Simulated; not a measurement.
**SiO2 (Quartz): a many-body input that goes wrong, and its mend**

A first try at the G0W0 gap of SiO2 (Quartz), what the program said, and an input that works.

Main program and level: unnamed code; G0W0 on LDA, plane waves, PAW.

### Step 1. Set-up

The structure is trigonal, space group P3_121 (No. 152). The conventional cell has a = 4.916 Å, b = 4.916 Å, c = 5.409 Å, α = 90.00°, β = 90.00°, γ = 120.00°. Si has 4 O at 1.61 Å nearest. Nearest to O lie 2 Si at 1.61 Å. Farther neighbours and most contacts between anions are not listed.

The cell and positions come from the Crystallography Open Database and are kept as given unless a step says otherwise. The default PAW set here is soft_2. Its files were made with PBE.

### Step 2. First try

Input file input.yaml:

```yaml
crystal:
  lattice:
    - [4.9158, 0.0, 0.0]
    - [-2.4579, 4.2572076799, 0.0]
    - [0.0, 0.0, 5.4091]
  atoms:
    - { symbol: Si, position: [0.5303, 0.0, 0.3333333333] }
    - { symbol: Si, position: [0.0, 0.5303, 0.6666666667] }
    - { symbol: Si, position: [0.4697, 0.4697, 0.0] }
    - { symbol: O, position: [0.1462, 0.4142, 0.881] }
    - { symbol: O, position: [0.5858, 0.732, 0.2143333333] }
    - { symbol: O, position: [0.268, 0.8538, 0.5476666667] }
    - { symbol: O, position: [0.4142, 0.1462, 0.119] }
    - { symbol: O, position: [0.732, 0.5858, 0.7856666667] }
    - { symbol: O, position: [0.8538, 0.268, 0.4523333333] }
kpoints:
  mp_grid: { grid: [1, 1, 1] }
hamiltonian:
  xc: lda
scf:
  occupations: { method: fixed }
gw:
  n_empty_bands: 183
  ecut_chi: 80
  qp_bands: [v3, c3]
  qp_kpoints: band_edges
  screening: { model: contour_deformation }
```

On the command line:

```
dft run input.yaml --threads 3 --pin off --max-ram 92160MiB --backend cuda --events-out ev --progress --plain --runs-dir out --devices 1 --max-vram 13GiB
```

Numbers of over 12 decimals in the logs are rounded to 6 here.

What it wrote:

```text
GPUs: using 1 of 1 available (devices: 1).
Engine: dft, x86_64-unknown-linux-gnu
Pseudopotentials: kind: paw
Pseudopotential: Si, paw, valence charge 4, recommended cutoff 420 eV (normal), Si.paw
Pseudopotential: O, paw, valence charge 6, recommended cutoff 420 eV (normal), O.paw
Functional definition: SPW92
  exchange = slater_x
  correlation = pw_c
device memory: the entry about to start is reckoned to put 0.7 GiB on a device that reports 55.4 GiB free (of which the cap on the GPU budget leaves the run 13.0 GiB)
GPU FFT provider: cuFFT
GPU libraries: cuBLAS 13.8.2, cuFFT 12.4.0, cuSOLVER 12.3.4
Crystal: 9 atoms, lattice volume = 113.199 Å³
Basis set: ecut = 420 eV, 2209 PW (Γ)
Bands: 33, of which v1, the nominal top of the filled ones, is band 24 counted from 1 (23 counted from 0)
Symmetry: 6 space group operations
Space group: P3121 (ITA 152), of the structure as read, at distance tolerance 4.8e-5 Å
k-points: 1
Non-local potential: Si, projectors of the file, l = 0: 2, l = 1: 2, l = 2: 2
Non-local potential: O, projectors of the file, l = 0: 2, l = 1: 2, l = 2: 1
PAW form: soft (Blöchl's): semilocal exchange-correlation on the pseudo side does not see the compensation charge
PAW frozen core: Si, regenerated for the run's functional, and the local potential with it (the file was generated under x = pbe(κ = 0.804, μ = 0.219515), c = pbe(β = 0.066725))
PAW frozen core: O, regenerated for the run's functional, and the local potential with it (the file was generated under x = pbe(κ = 0.804, μ = 0.219515), c = pbe(β = 0.066725))
PAW one-centre angular grid: Si, 110 points (default); XC on 64 Gauss nodes
PAW one-centre angular grid: O, 110 points (default); XC on 64 Gauss nodes
Initial density: superposition of atomic densities (neutral atoms: chi_scale 0, normalization atom), corrected by the library's trained network
Initial wavefunctions: pseudopotential atomic-orbital guess
GPU buffer pool allocated for 51840 grid points (all kernels)
GPU transforms: local potential and band sums: pruned to the plane-wave sphere, on 36×36×40
Functional: x = slater, c = lda
SCF iter   1: F=—  HF=-5167.633416 eV  |F-HF|=—  |Δ(HF+E_count)|=         —  Δρ=1.47e-2  dr2=1.92e-1  ethr=1.77e-3  ⟨swp⟩=5.0  Hψ=152  notcnv=0  defer=5
preconditioner: auto → Resta (q_TF=auto, 2.365 Å⁻¹)  ε∞=3.1  [insulator: Δε(μ)=5.926 eV  Ē_g=16.555 eV  n_scr=22 (ndim 8)  ℏωp=24.2 eV  f_vac=0.113  ε∞_Penn≈3.1]
SCF iter   2: F=—  HF=-5167.579175 eV  |F-HF|=—  |Δ(HF+E_count)|=   5.42e-2  Δρ=4.35e-3  dr2=1.03e-2  ethr=3.99e-4  ⟨swp⟩=3.0  Hψ=68  notcnv=0  defer=6
SCF iter   3: F=—  HF=-5167.575987 eV  |F-HF|=—  |Δ(HF+E_count)|=   3.19e-3  Δρ=1.95e-3  dr2=3.19e-3  ethr=2.15e-5  ⟨swp⟩=3.0  Hψ=50  notcnv=0  defer=6
SCF iter   4: F=—  HF=-5167.574979 eV  |F-HF|=—  |Δ(HF+E_count)|=   1.01e-3  Δρ=2.30e-4  dr2=7.61e-5  ethr=6.64e-6  ⟨swp⟩=2.0  Hψ=42  notcnv=0  defer=6
SCF iter   5: F=—  HF=-5167.574998 eV  |F-HF|=—  |Δ(HF+E_count)|=   1.87e-5  Δρ=4.78e-5  dr2=2.42e-6  ethr=1.58e-7  ⟨swp⟩=2.0  Hψ=43  notcnv=0  defer=6
SCF iter   6: F=-5167.574998 eV  HF=-5167.574998 eV  |F-HF|=1.31e-8  |Δ(HF+E_count)|=   4.69e-7  Δρ=8.13e-6  dr2=7.13e-8  ethr=2.08e-10  ⟨swp⟩=12.0  Hψ=195  notcnv=0
SCF 1 converged in 6 iterations: F = -5167.574998 eV  dr2 = 7.13e-8
[...]
device memory: the entry about to start is reckoned to put 0.9 GiB on a device that reports 56.7 GiB free (of which the cap on the GPU budget leaves the run 13.0 GiB)
NSCF: frozen V_eff on 1 k-points
[...]
device memory: the entry about to start is reckoned to put 1.4 GiB on a device that reports 57.3 GiB free (of which the cap on the GPU budget leaves the run 13.0 GiB)
NSCF: frozen V_eff on 1 k-points
G₀W₀ screening: q 1/1
G₀W₀ self-energy: k 1/1
device memory: the entry about to start is reckoned to put 0.5 GiB on a device that reports 55.5 GiB free (of which the cap on the GPU budget leaves the run 13.0 GiB)
NSCF: frozen V_eff on 1 k-points
device memory: the entry about to start is reckoned to put 0.5 GiB on a device that reports 55.4 GiB free (of which the cap on the GPU budget leaves the run 13.0 GiB)
NSCF: frozen V_eff on 1 k-points
device memory: the entry about to start is reckoned to put 0.5 GiB on a device that reports 55.4 GiB free (of which the cap on the GPU budget leaves the run 13.0 GiB)
NSCF: frozen V_eff on 1 k-points
device memory: the entry about to start is reckoned to put 0.5 GiB on a device that reports 55.8 GiB free (of which the cap on the GPU budget leaves the run 13.0 GiB)
NSCF: frozen V_eff on 1 k-points
device memory: the entry about to start is reckoned to put 0.5 GiB on a device that reports 56.0 GiB free (of which the cap on the GPU budget leaves the run 13.0 GiB)
NSCF: frozen V_eff on 1 k-points
SCF converged after 6 iterations
Free energy (F): -5167.574998 eV
Harris-Foulkes:  -5167.574998 eV  (|F-HF|=1.31e-8)
Internal energy: -5167.574998 eV  (E = F + TS)
E sigma→0 (E₀):  -5167.574998 eV
Fermi energy:    1.881065 eV
--- Per-component energies (eV) ---
  E_band       = -219.001503
  E_kinetic    = 1202.157635
  E_local      = -2959.076221  (includes V_loc(G=0)·N_el)
  E_nonlocal   = 376.727228
  E_hartree    = 1052.234058
  E_xc         = -601.713942
  E_vxc        = -704.104117  (∫ρ·V_xc dr)
  E_paw        = -2349.779416  (= ΣΔE_a)
  E_vpaw       = -239.197834  (= ΣTr[D̂ρ^β])
  E_aug_tail   = 0.016041  (compensation charges beyond the density's cutoff)
  E_ewald      = -1888.974903
  E_core_change = 0.834521  (= ΣΔE_core)
  E_smearing   = -0.000000  (= −TS)
  E_closure    = -0.000000  (closes the sum)
  Σ components = -5167.574998   (vs F -5167.574998, Δ=0.00e0)
--- Band table (eV) ---
  k-point 0: bands = [... 20 lower, 1.1891, 1.5125, 1.8811, 1.8811, 7.9443, 11.2013, 11.2013, 11.6843, ... 5 higher]
--- G₀W₀: contour deformation, 5 samples at zero and on the imaginary axis and 1 off it, 1 q-point, 183 empty bands' worth ---
  eigenvalues of the whole cell's RPA ε∞ on this k-mesh (on a slab, of 1 + 4πα/V) = 2.7415, 2.7993, 2.7993; static W/v taken at q = 0 is 0.359269
  bands read: the sum over 207 bands ends inside a degenerate multiplet in 1 slot, whose members it reads at an even weight; the widest, k=0: bands 207 to 208 (counted from 1) at 1/2 each
  gw.qp_kpoints: band_edges: 1 of 1 stored k-point solved, in 1 pass; an edge of the gap read off the rows below is read off those points alone
    ik  band        ε_KS         Σx   Σc(E_QP)       V_xc       Z   E_QP_lin       E_QP  E_QP is
     0    22      1.5125   -26.7954     5.0496   -20.3846  0.7839     0.1289     0.1513  root
     0    23      1.8811   -26.6827     4.9653   -20.4086  0.7856     0.5521     0.5723  root
     0    24      1.8811   -26.6827     4.9653   -20.4086  0.7856     0.5521     0.5723  root
     0    25      7.9443    -7.1155    -4.2320   -12.7458  0.8314     9.3625     9.3426  root
     0    26     11.2013    -6.2238    -4.5069   -12.4512  0.8252    12.9562    12.9218  root
     0    27     11.2013    -6.2238    -4.5069   -12.4512  0.8252    12.9562    12.9218  root
```

Elapsed: 9.7 s, on 1 × NVIDIA H100 80GB HBM3 (shared by 6 runs) with 3 threads of AMD EPYC 7R13 (Zen 3), shared host; peak memory 1 GiB; 3.4 s of CPU time.

Q: What is the fault?

The run ended normally, though the input holds a fault or crude settings.

The fault: G0W0 on a mesh far too coarse. So few points can't sample the density or the screening, and the band edges may lie elsewhere in the zone.

It printed a gap of 8.77 eV, which is an artefact of the settings.

### Step 3. A better input

G0W0 replaces the xc potential by the self-energy, built once from these orbitals. Only a window of levels is corrected, while the sums run over the empty bands that the input names.

input.yaml: that of step 2 with these lines changed.

```diff
@@ -16,3 +16,3 @@
 kpoints:
-  mp_grid: { grid: [1, 1, 1] }
+  mp_grid: { grid: [6, 6, 4] }
 hamiltonian:
@@ -22,4 +22,4 @@
 gw:
-  n_empty_bands: 183
-  ecut_chi: 80
+  n_empty_bands: 288
+  ecut_chi: 108
   qp_bands: [v3, c3]
```

What it wrote:

```text
GPUs: using 1 of 1 available (devices: 1).
[...]
GPU FFT provider: cuFFT
GPU libraries: cuBLAS 13.8.2, cuFFT 12.4.0, cuSOLVER 12.3.4
Crystal: 9 atoms, lattice volume = 113.199 Å³
Basis set: ecut = 420 eV, 2209 PW (Γ)
Bands: 33, of which v1, the nominal top of the filled ones, is band 24 counted from 1 (23 counted from 0)
[... 1 set-up line as in the run before ...]
[...]
k-points: 24 of 144 (time reversal used)
[...]
GPU buffer pool allocated for 51840 grid points (all kernels)
[...]
SCF iter   1: F=—  HF=-5168.209528 eV  |F-HF|=—  |Δ(HF+E_count)|=         —  Δρ=1.40e-2  dr2=1.99e-1  ethr=1.77e-3  ⟨swp⟩=5.0  Hψ=3657  notcnv=0  defer=147
[...]
SCF iter   6: F=-5168.150843 eV  HF=-5168.150843 eV  |F-HF|=2.56e-8  |Δ(HF+E_count)|=   4.31e-7  Δρ=4.95e-6  dr2=2.34e-8  ethr=2.08e-10  ⟨swp⟩=11.3  Hψ=3463  notcnv=0
SCF 1 converged in 6 iterations: F = -5168.150843 eV  dr2 = 2.34e-8
[...]
0    22      1.5004   -26.2764     4.3255   -20.3813  0.8038    -0.0904    -0.0691  root
     0    23      1.8685   -26.1664     4.2399   -20.4056  0.8055     0.3284     0.3477  root
     0    24      1.8685   -26.1664     4.2399   -20.4056  0.8055     0.3284     0.3477  root
     0    25      7.9425    -7.7374    -3.4705   -12.7240  0.8656     9.4703     9.4585  root
     0    26     11.2105    -6.5907    -3.9562   -12.4367  0.8564    13.1232    13.1003  root
     0    27     11.2105    -6.5907    -3.9562   -12.4367  0.8564    13.1232    13.1003  root
     1    22      1.6552   -26.3975     4.3170   -20.5319  0.8042     0.0861     0.1066  root
     1    23      1.9661   -26.4774     4.2881   -20.6731  0.8048     0.4307     0.4499  root
[...]
22    24      1.9901   -26.4853     4.2678   -20.7140  0.8054     0.4680     0.4866  root
    22    25     10.9360    -9.7613    -4.0973   -15.9739  0.8456    13.0812    13.0512  root
    22    26     11.1274    -7.0481    -3.7244   -12.5429  0.8561    12.9178    12.8977  root
    22    27     11.5275    -8.4874    -3.8132   -14.2635  0.8480    13.5163    13.4903  root
[key lines of the parts left out:]
SCF converged after 6 iterations
Free energy (F): -5168.150843 eV
Fermi energy:    2.193630 eV
```

Wall time 66 s (1 × NVIDIA H100 80GB HBM3 (shared by 6 runs) with 3 threads); peak memory 1.7 GiB; 99 s of CPU time.

Numbers from this step:

* bands summed: 312
* RPA ε∞ on this mesh (eigenvalues): 2.406, 2.406, 2.437
* plane waves in the screening matrix: 303
* q-points in the mesh: 144
* G0W0 gap on the mesh: 8.736 eV
* k of the valence top: 0.3333, 0.3333, 0
* k of the conduction bottom: 0, 0, 0
* starting gap on the mesh: 5.749 eV
* Z at the valence top: 0.8057
* Z at the conduction bottom: 0.8656
* least direct G0W0 gap on the computed points: 9.111 eV

The gap on the mesh goes from 5.75 eV to 8.74 eV, a correction of +2.99 eV. Between the two edge states, bare exchange in place of the xc potential would open the gap by 10.72 eV, and correlation takes back 7.74 eV.

### Step 4. Results

| Item | Value |
| --- | --- |
| first try | converged after 9.7 s |
| better run | G0W0 gap on the mesh 8.74 eV (6×6×4 mesh, 288 empty bands, screening to 108 eV) |

The second run differs in: mesh, empty bands and screening cutoff (eV). Bands and cutoff are finite, so the gap is not at the basis limit. The miss can reach some tenths of an eV and take either sign; the mesh is an error of its own.

[Paths, hosts, dates, memory and timing lines, banners, echoed tables and standing remarks are left out of the program output.]

[Logs are printed without paths, hosts, clocks, repeated set-up lines and the standing remarks that a program may print on its own settings, such as how far it seeks lower states.]

[Runs of the session that timed out or met a known fault of the program may be left out.]

[Cells called generated may have been cut or substituted from an entry of the Crystallography Open Database or the Materials Project.]

[Hosts, paths, dates, database ids (printed as entryN), source tags and the programs' standing remarks are cut or masked in the printed files.]
